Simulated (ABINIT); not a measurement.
# A GW run on SnS2 (P-3m1) in ABINIT, with inputs changed

A base run on SnS2 (P-3m1), then changed inputs.

Method: PBE and many-body steps on it, plane waves, in ABINIT 10.8.3.

## Step 1: The structure

Symmetry: P-3m1, No. 164, trigonal system. The conventional cell has a = 3.646 Å, b = 3.646 Å, c = 5.893 Å, α = 90.00°, β = 90.00°, γ = 120.00°. Sn has 6 S at 2.58 Å nearest. Nearest to S lie 3 Sn at 2.58 Å. Farther neighbours and most contacts between anions are not listed.

 The runs that relaxed it are not among those shown.

## Step 2: Screening, 3×3×2 mesh, 107 bands, screening to 136.1 eV

This step: ABINIT 10.8.3; RPA screening on PBE, plane waves, norm-conserving pseudopotentials.

The RPA dielectric matrix is built and inverted for each q.

run.abi reads:

```
acell 3*1.0 Angstrom
rprim 
  3.645599877581 0.000000028408 0.000000000000
  -1.822799963392 3.157182091815 0.000000000000
  0.000000000000 0.000000000000 5.893400000000
ntypat 2
znucl 50 16
natom 3
typat 1 2 2
xred 
  0.000000000000 -0.000000000000 0.000000000000
  0.333333333333 0.666666666667 0.252241545386
  0.666666666667 0.333333333333 0.747758454614
pp_dirpath "pseudos"
pseudos "Sn.upf, S.upf"
ecut 38
ngkpt 3 3 2
nshiftk 1
shiftk 0 0 0
kptopt 1
chksymbreak 0
istwfk *1
occopt 1
irdwfk 1
optdriver 3
nband 107
ecuteps 5
inclvkb 2
awtr 1
symchi 1
indata_prefix "in"
outdata_prefix "out"
tmpdata_prefix "tmp"
```

Launch:

```bash
> OMP_NUM_THREADS=1 mpirun -n 4 abinit run.abi > log
```

The program printed:

```text
.Version 10.8.3 of ABINIT. v10.8.2 released Aug 2026.

 Symmetries : space group P-3 m 1 (#164); Bravais hP (primitive hexag.)
[... echo of the input left out ...]
== DATASET  1 ==================================================================
-   mpi_nproc: 4, omp_nthreads: 1 (-1 if OMP is not activated)

--- !DatasetInfo
iteration_state: {dtset: 1, }
dimensions: {natom: 3, nkpt: 6, mband: 107, nsppol: 1, nspinor: 1, nspden: 1, mpw: 5179, }
cutoff_energies: {ecut:  38.0, pawecutdg:  -1.0, }
electrons: {nelect:   3.40000000E+01, charge:   0.00000000E+00, occopt:   1.00000000E+00, tsmear:   1.00000000E-02, }

 SCREENING: Calculation of the susceptibility and dielectric matrices

 Based on a program developped by R.W. Godby, V. Olevano, G. Onida, and L. Reining.
 Incorporated in ABINIT by V. Olevano, G.-M. Rignanese, and M. Torrent.
.Using double precision arithmetic ; gwpc =  8

[... cell and pseudopotentials left out ...]
--------------------------------------------------------------------------------

 ==== K-mesh for the wavefunctions ====
 Number of points in the irreducible wedge :     6
[... list of points left out ...]
 Together with 12 symmetry operations and time-reversal symmetry
 yields    18 points in the full Brillouin Zone.

 ==== Q-mesh for the screening function ====
 Number of points in the irreducible wedge :     6
[... list of points left out ...]
 Together with 12 symmetry operations and time-reversal symmetry
 yields    18 points in the full Brillouin Zone.

 setmesh: FFT mesh size selected  =    24x   24x   45
          total number of points  =        25920

 vcoul_init : cutoff-mode = AUXILIARY_FUNCTION
 q-points for optical limit:   1
     1)      0.000010    0.000020    0.000030

- screening: taking advantage of time-reversal symmetry
- Maximum band index for partially occupied states nbvw = 17
- Remaining bands to be divided among processors   nbcw = 90
- Number of bands treated by each node ~22

 Number of electrons calculated from density =   34.0000; Expected =   34.0000
 average of density, n =  0.074276
 r_s =    1.4758
 omega_plasma =   26.2893 [eV]

 calculating chi0 at frequencies [eV] :
  1    0.000000E+00    0.000000E+00
  2    0.000000E+00    2.628933E+01

--------------------------------------------------------------------------------
  q-point number  1        q = ( 0.000000, 0.000000, 0.000000) [r.l.u.]
--------------------------------------------------------------------------------
[... chi0 elements left out ...]
 For q-point:  0.000010 0.000020 0.000030
  dielectric constant =  11.3707
  dielectric constant without local fields =  13.2525

  Average fulfillment of the sum rule on Im[epsilon] for q-point    1 :     58.89  [%]
[... wings left out ...]
  q-point number  2        q = ( 0.333333, 0.000000, 0.000000) [r.l.u.]
--------------------------------------------------------------------------------
[... chi0 elements left out ...]
  Average fulfillment of the sum rule on Im[epsilon] for q-point    2 :     63.77  [%]

 [... 4 further q-points ...]
```

Elapsed: 31 s, on 4 MPI ranks of Intel Xeon Platinum 8259CL at 2.50GHz (Skylake/Cascade Lake), shared host; peak memory 0.77 GiB; 2.1 min of CPU time.

This step gave:

| Property | Result |
| --- | --- |
| ε∞ with local fields, on this mesh, along the program's q direction | 11.37 |
| the same without local fields | 13.25 |
| plasma frequency | 26.29 eV |
| plane waves in the screening matrix | 251 |

Local fields lower ε∞ by 14 %. On a Γ-centred mesh this coarse the value itself is usually too large, while a short band sum pulls it down.

## Step 3: Base

The self-energy is evaluated for the states that the input lists, and the levels follow from it, in one-shot runs by the linearised quasiparticle equation.

This step: G0W0 on PBE, plane waves, norm-conserving pseudopotentials.

Changes to run.abi since step 2:

```diff
@@ -24,8 +24,17 @@
 irdwfk 1
-optdriver 3
+optdriver 4
 nband 107
+gwcalctyp 0
+ecutsigx 38
+symsigma 1
+nkptgw 2
+kptgw 
+  0.0000000000 0.0000000000 0.0000000000
+  0.3333333333 0.0000000000 0.5000000000
+bdgw 
+  15 19
+  16 19
 ecuteps 5
-inclvkb 2
-awtr 1
-symchi 1
+irdscr 1
+ppmodel 1
 indata_prefix "in"
```

The program printed:

```text
.Version 10.8.3 of ABINIT. v10.8.2 released Aug 2026.

 Symmetries : space group P-3 m 1 (#164); Bravais hP (primitive hexag.)
[... echo of the input left out ...]
== DATASET  1 ==================================================================
-   mpi_nproc: 4, omp_nthreads: 1 (-1 if OMP is not activated)

--- !DatasetInfo
iteration_state: {dtset: 1, }
dimensions: {natom: 3, nkpt: 6, mband: 107, nsppol: 1, nspinor: 1, nspden: 1, mpw: 5179, }
cutoff_energies: {ecut:  38.0, pawecutdg:  -1.0, }
electrons: {nelect:   3.40000000E+01, charge:   0.00000000E+00, occopt:   1.00000000E+00, tsmear:   1.00000000E-02, }

 SIGMA: Calculation of the GW corrections

 Based on a program developped by R.W. Godby, V. Olevano, G. Onida, and L. Reining.
 Incorporated in ABINIT by V. Olevano, G.-M. Rignanese, and M. Torrent.
.Using double precision arithmetic ; gwpc =  8

[... cell and pseudopotentials left out ...]
--------------------------------------------------------------------------------

 ==== K-mesh for the wavefunctions ====
 Number of points in the irreducible wedge :     6
[... list of points left out ...]
 Together with 12 symmetry operations and time-reversal symmetry
 yields    18 points in the full Brillouin Zone.

 ==== Q-mesh for screening function ====
 Number of points in the irreducible wedge :     6
[... list of points left out ...]
 Together with 12 symmetry operations and time-reversal symmetry
 yields    18 points in the full Brillouin Zone.

 vcoul_init : cutoff-mode = AUXILIARY_FUNCTION
 q-points for optical limit:   1
     1)      0.000010    0.000020    0.000030
 setmesh: FFT mesh size selected  =    36x   36x   64
          total number of points  =        82944

 Number of electrons calculated from density =   34.0000; Expected =   34.0000
 average of density, n =  0.074276
 r_s =    1.4758
 omega_plasma =   26.2893 [eV]

 === KS Band Gaps ===
  >>>> For spin  1
   Minimum direct gap =   1.9251 [eV], located at k-point      :   0.0000  0.0000  0.0000
   Fundamental gap    =   1.8758 [eV], Top of valence bands at :   0.0000  0.0000  0.0000
                                       Bottom of conduction at :   0.3333  0.0000  0.5000
 SIGMA fundamental parameters:
 PLASMON POLE MODEL  1
 number of plane-waves for SigmaX                 5179
 number of plane-waves for SigmaC and W            251
 number of plane-waves for wavefunctions          5179
 number of bands                                   107
 number of independent spin polarizations            1
 number of spinorial components                      1
 number of k-points in IBZ                           6
 number of q-points in IBZ                           6
 number of symmetry operations                      12
 number of k-points in BZ                           18
 number of q-points in BZ                           18
 number of frequencies for dSigma/dE                 9
 frequency step for dSigma/dE [eV]                0.25
 number of omega for Sigma on real axis              0
 max omega for Sigma on real axis  [eV]           0.00
 zcut for avoiding poles [eV]                     0.10

 EPSILON^-1 parameters (SCR file):
 dimension of the eps^-1 matrix on file            251
 dimension of the eps^-1 matrix used               251
 number of plane-waves for wavefunctions          5179
 number of bands                                   107
 number of q-points in IBZ                           6
 number of frequencies                               2
 number of real frequencies                          1
 number of imag frequencies                          1

 matrix elements of self-energy operator (all in [eV])

 Perturbative Calculation

--- !SelfEnergy_ee
iteration_state: {dtset: 1, }
kpoint     : [   0.000,    0.000,    0.000, ]
spin       : 1
KS_gap     :    1.925
QP_gap     :    2.812
Delta_QP_KS:    0.887
data: !SigmaeeData |
     Band     E0 <VxcDFT>   SigX SigC(E0)      Z dSigC/dE  Sig(E)    E-E0       E
       15   4.422 -13.639 -16.287   2.251   0.770  -0.299 -13.944  -0.305   4.117
       16   4.422 -13.639 -16.287   2.251   0.770  -0.299 -13.944  -0.305   4.117
       17   4.746 -13.501 -16.067   2.152   0.771  -0.298 -13.820  -0.319   4.427
       18   6.671 -13.073  -8.875  -3.485   0.797  -0.255 -12.505   0.568   7.239
       19   8.465 -10.906  -6.206  -4.132   0.809  -0.237 -10.446   0.459   8.924

--- !SelfEnergy_ee
iteration_state: {dtset: 1, }
kpoint     : [   0.333,    0.000,    0.500, ]
spin       : 1
KS_gap     :    2.378
QP_gap     :    3.265
Delta_QP_KS:    0.886
data: !SigmaeeData |
     Band     E0 <VxcDFT>   SigX SigC(E0)      Z dSigC/dE  Sig(E)    E-E0       E
       16   3.697 -12.715 -15.586   2.352   0.770  -0.298 -13.116  -0.400   3.297
       17   4.244 -13.340 -16.039   2.259   0.769  -0.300 -13.678  -0.338   3.906
       18   6.622 -12.867  -8.977  -3.200   0.795  -0.259 -12.319   0.548   7.170
       19   9.731 -11.008  -6.283  -4.171   0.802  -0.247 -10.564   0.444  10.176

== END DATASET(S) ==============================================================
================================================================================

 -outvars: echo values of variables after computation  --------
           etotal      0.0000000000E+00
            nband         107
             nkpt           6
          spgroup         164
 [... the other variables as echoed above ...]

 Calculation completed.
```

Run time: 17 s. Hardware: 4 MPI ranks; peak memory 0.74 GiB.

Numbers from this step:

```yaml
g0w0_gap_on_the_points_computed: 2.743 eV
starting_gap_on_the_mesh: 1.876 eV
k_of_the_valence_top: 0, 0, 0
k_of_the_conduction_bottom: 0.3333, 0, 0.5
z_at_the_valence_top: 0.771
z_at_the_conduction_bottom: 0.795
least_direct_g0w0_gap_on_the_computed_points: 2.812 eV
```

The gap on the mesh goes from 1.88 eV to 2.74 eV, a correction of +0.87 eV.

## Step 4: Smaller part of the screening matrix

Changes to run.abi since step 3:

```diff
@@ -36,3 +36,3 @@
   16 19
-ecuteps 5
+ecuteps 1.2
 irdscr 1
```

The program printed:

```text
.Version 10.8.3 of ABINIT. v10.8.2 released Aug 2026.

 Symmetries : space group P-3 m 1 (#164); Bravais hP (primitive hexag.)
[... echo of the input left out ...]
== DATASET  1 ==================================================================
-   mpi_nproc: 4, omp_nthreads: 1 (-1 if OMP is not activated)

--- !DatasetInfo
iteration_state: {dtset: 1, }
dimensions: {natom: 3, nkpt: 6, mband: 107, nsppol: 1, nspinor: 1, nspden: 1, mpw: 5179, }
cutoff_energies: {ecut:  38.0, pawecutdg:  -1.0, }
electrons: {nelect:   3.40000000E+01, charge:   0.00000000E+00, occopt:   1.00000000E+00, tsmear:   1.00000000E-02, }

 SIGMA: Calculation of the GW corrections

 Based on a program developped by R.W. Godby, V. Olevano, G. Onida, and L. Reining.
 Incorporated in ABINIT by V. Olevano, G.-M. Rignanese, and M. Torrent.
.Using double precision arithmetic ; gwpc =  8

[... cell and pseudopotentials left out ...]
--------------------------------------------------------------------------------

 ==== K-mesh for the wavefunctions ====
 Number of points in the irreducible wedge :     6
[... list of points left out ...]
 Together with 12 symmetry operations and time-reversal symmetry
 yields    18 points in the full Brillouin Zone.

 ==== Q-mesh for screening function ====
 Number of points in the irreducible wedge :     6
[... list of points left out ...]
 Together with 12 symmetry operations and time-reversal symmetry
 yields    18 points in the full Brillouin Zone.

 vcoul_init : cutoff-mode = AUXILIARY_FUNCTION
 q-points for optical limit:   1
     1)      0.000010    0.000020    0.000030
 setmesh: FFT mesh size selected  =    36x   36x   64
          total number of points  =        82944

 Number of electrons calculated from density =   34.0000; Expected =   34.0000
[...]
number of omega for Sigma on real axis              0
 max omega for Sigma on real axis  [eV]           0.00
 zcut for avoiding poles [eV]                     0.10

 EPSILON^-1 parameters (SCR file):
 dimension of the eps^-1 matrix on file            251
 dimension of the eps^-1 matrix used                35
 number of plane-waves for wavefunctions          5179
 number of bands                                   107
 number of q-points in IBZ                           6
 number of frequencies                               2
 number of real frequencies                          1
 number of imag frequencies                          1

 matrix elements of self-energy operator (all in [eV])

 Perturbative Calculation

--- !SelfEnergy_ee
iteration_state: {dtset: 1, }
kpoint     : [   0.000,    0.000,    0.000, ]
spin       : 1
KS_gap     :    1.925
QP_gap     :    2.654
Delta_QP_KS:    0.728
data: !SigmaeeData |
     Band     E0 <VxcDFT>   SigX SigC(E0)      Z dSigC/dE  Sig(E)    E-E0       E
       15   4.422 -13.639 -16.287   2.580   0.788  -0.268 -13.693  -0.054   4.368
       16   4.422 -13.639 -16.287   2.580   0.788  -0.268 -13.693  -0.054   4.368
       17   4.746 -13.501 -16.067   2.587   0.790  -0.265 -13.485   0.017   4.763
[...]
--- !SelfEnergy_ee
iteration_state: {dtset: 1, }
kpoint     : [   0.333,    0.000,    0.500, ]
spin       : 1
KS_gap     :    2.378
QP_gap     :    3.211
Delta_QP_KS:    0.832
data: !SigmaeeData |
     Band     E0 <VxcDFT>   SigX SigC(E0)      Z dSigC/dE  Sig(E)    E-E0       E
[...]
18   6.622 -12.867  -8.977  -2.975   0.808  -0.238 -12.128   0.739   7.361
       19   9.731 -11.008  -6.283  -4.012   0.813  -0.231 -10.429   0.579  10.311

== END DATASET(S) ==============================================================
================================================================================

 -outvars: echo values of variables after computation  --------
           etotal      0.0000000000E+00
            nband         107
             nkpt           6
          spgroup         164
 [... the other variables as echoed above ...]

 Calculation completed.
```

Elapsed: 6.3 s, on 4 MPI ranks; peak memory 0.54 GiB; 24 s of CPU time.

Numbers from this step:

```yaml
g0w0_gap_on_the_points_computed: 2.598 eV
starting_gap_on_the_mesh: 1.876 eV
k_of_the_valence_top: 0, 0, 0
k_of_the_conduction_bottom: 0.3333, 0, 0.5
z_at_the_valence_top: 0.79
z_at_the_conduction_bottom: 0.808
least_direct_g0w0_gap_on_the_computed_points: 2.654 eV
```

## Step 5: Exchange cutoff

Changes to run.abi since step 4:

```diff
@@ -27,3 +27,3 @@
 gwcalctyp 0
-ecutsigx 38
+ecutsigx 5.7
 symsigma 1
@@ -36,3 +36,3 @@
   16 19
-ecuteps 1.2
+ecuteps 5
 irdscr 1
```

The program printed:

```text
.Version 10.8.3 of ABINIT. v10.8.2 released Aug 2026.

 Symmetries : space group P-3 m 1 (#164); Bravais hP (primitive hexag.)
[... echo of the input left out ...]
== DATASET  1 ==================================================================
-   mpi_nproc: 4, omp_nthreads: 1 (-1 if OMP is not activated)

--- !DatasetInfo
iteration_state: {dtset: 1, }
dimensions: {natom: 3, nkpt: 6, mband: 107, nsppol: 1, nspinor: 1, nspden: 1, mpw: 5179, }
cutoff_energies: {ecut:  38.0, pawecutdg:  -1.0, }
electrons: {nelect:   3.40000000E+01, charge:   0.00000000E+00, occopt:   1.00000000E+00, tsmear:   1.00000000E-02, }

 SIGMA: Calculation of the GW corrections

 Based on a program developped by R.W. Godby, V. Olevano, G. Onida, and L. Reining.
 Incorporated in ABINIT by V. Olevano, G.-M. Rignanese, and M. Torrent.
.Using double precision arithmetic ; gwpc =  8

[... cell and pseudopotentials left out ...]
--------------------------------------------------------------------------------

 ==== K-mesh for the wavefunctions ====
 Number of points in the irreducible wedge :     6
[... list of points left out ...]
 Together with 12 symmetry operations and time-reversal symmetry
 yields    18 points in the full Brillouin Zone.

 ==== Q-mesh for screening function ====
 Number of points in the irreducible wedge :     6
[... list of points left out ...]
 Together with 12 symmetry operations and time-reversal symmetry
 yields    18 points in the full Brillouin Zone.

 vcoul_init : cutoff-mode = AUXILIARY_FUNCTION
 q-points for optical limit:   1
     1)      0.000010    0.000020    0.000030
 setmesh: FFT mesh size selected  =    24x   24x   45
          total number of points  =        25920

 Number of electrons calculated from density =   34.0000; Expected =   34.0000
[...]
number of omega for Sigma on real axis              0
 max omega for Sigma on real axis  [eV]           0.00
 zcut for avoiding poles [eV]                     0.10

 EPSILON^-1 parameters (SCR file):
 dimension of the eps^-1 matrix on file            251
 dimension of the eps^-1 matrix used               251
 number of plane-waves for wavefunctions          5179
 number of bands                                   107
 number of q-points in IBZ                           6
 number of frequencies                               2
 number of real frequencies                          1
 number of imag frequencies                          1

 matrix elements of self-energy operator (all in [eV])

 Perturbative Calculation

--- !SelfEnergy_ee
iteration_state: {dtset: 1, }
kpoint     : [   0.000,    0.000,    0.000, ]
spin       : 1
KS_gap     :    1.925
QP_gap     :    3.215
Delta_QP_KS:    1.290
data: !SigmaeeData |
     Band     E0 <VxcDFT>   SigX SigC(E0)      Z dSigC/dE  Sig(E)    E-E0       E
       15   4.422 -13.639 -16.052   2.251   0.770  -0.299 -13.763  -0.125   4.298
       16   4.422 -13.639 -16.052   2.251   0.770  -0.299 -13.763  -0.125   4.298
       17   4.746 -13.501 -15.967   2.152   0.771  -0.298 -13.743  -0.242   4.505
[...]
--- !SelfEnergy_ee
iteration_state: {dtset: 1, }
kpoint     : [   0.333,    0.000,    0.500, ]
spin       : 1
KS_gap     :    2.378
QP_gap     :    3.581
Delta_QP_KS:    1.202
data: !SigmaeeData |
     Band     E0 <VxcDFT>   SigX SigC(E0)      Z dSigC/dE  Sig(E)    E-E0       E
[...]
18   6.622 -12.867  -8.393  -3.200   0.795  -0.259 -11.855   1.012   7.634
       19   9.731 -11.008  -5.979  -4.171   0.802  -0.247 -10.320   0.689  10.420

== END DATASET(S) ==============================================================
================================================================================

 -outvars: echo values of variables after computation  --------
           etotal      0.0000000000E+00
            nband         107
             nkpt           6
          spgroup         164
 [... the other variables as echoed above ...]

 Calculation completed.
```

Run time: 16 s. Hardware: 4 MPI ranks; peak memory 0.72 GiB.

This step gave:

| Property | Result |
| --- | --- |
| G0W0 gap on the points computed | 3.129 eV |
| starting gap on the mesh | 1.876 eV |
| k of the valence top | 0, 0, 0 |
| k of the conduction bottom | 0.3333, 0, 0.5 |
| Z at the valence top | 0.771 |
| Z at the conduction bottom | 0.795 |
| least direct G0W0 gap on the computed points | 3.215 eV |

(Continued in part 2 of 2.)

[Paths, hosts, dates, memory and timing lines, banners, echoed tables and standing remarks are left out of the program output.]

[Logs are printed without paths, hosts, clocks, repeated set-up lines and the standing remarks that a program may print on its own settings, such as how far it seeks lower states.]

[Runs of the session that timed out or met a known fault of the program may be left out.]

[Hosts, paths, dates, database ids (printed as entryN), source tags and the programs' standing remarks are cut or masked in the printed files.]

[G0W0 gaps are taken among the corrected bands and points alone; a level outside them can change the order at an edge.]

[Where the unnamed code stands beside ABINIT at settings called matched, ABINIT's density can come from a denser mesh and the files from another edition; pairs whose starting gaps differed by over 0.03 eV were left out, so agreement reads better than it is.]
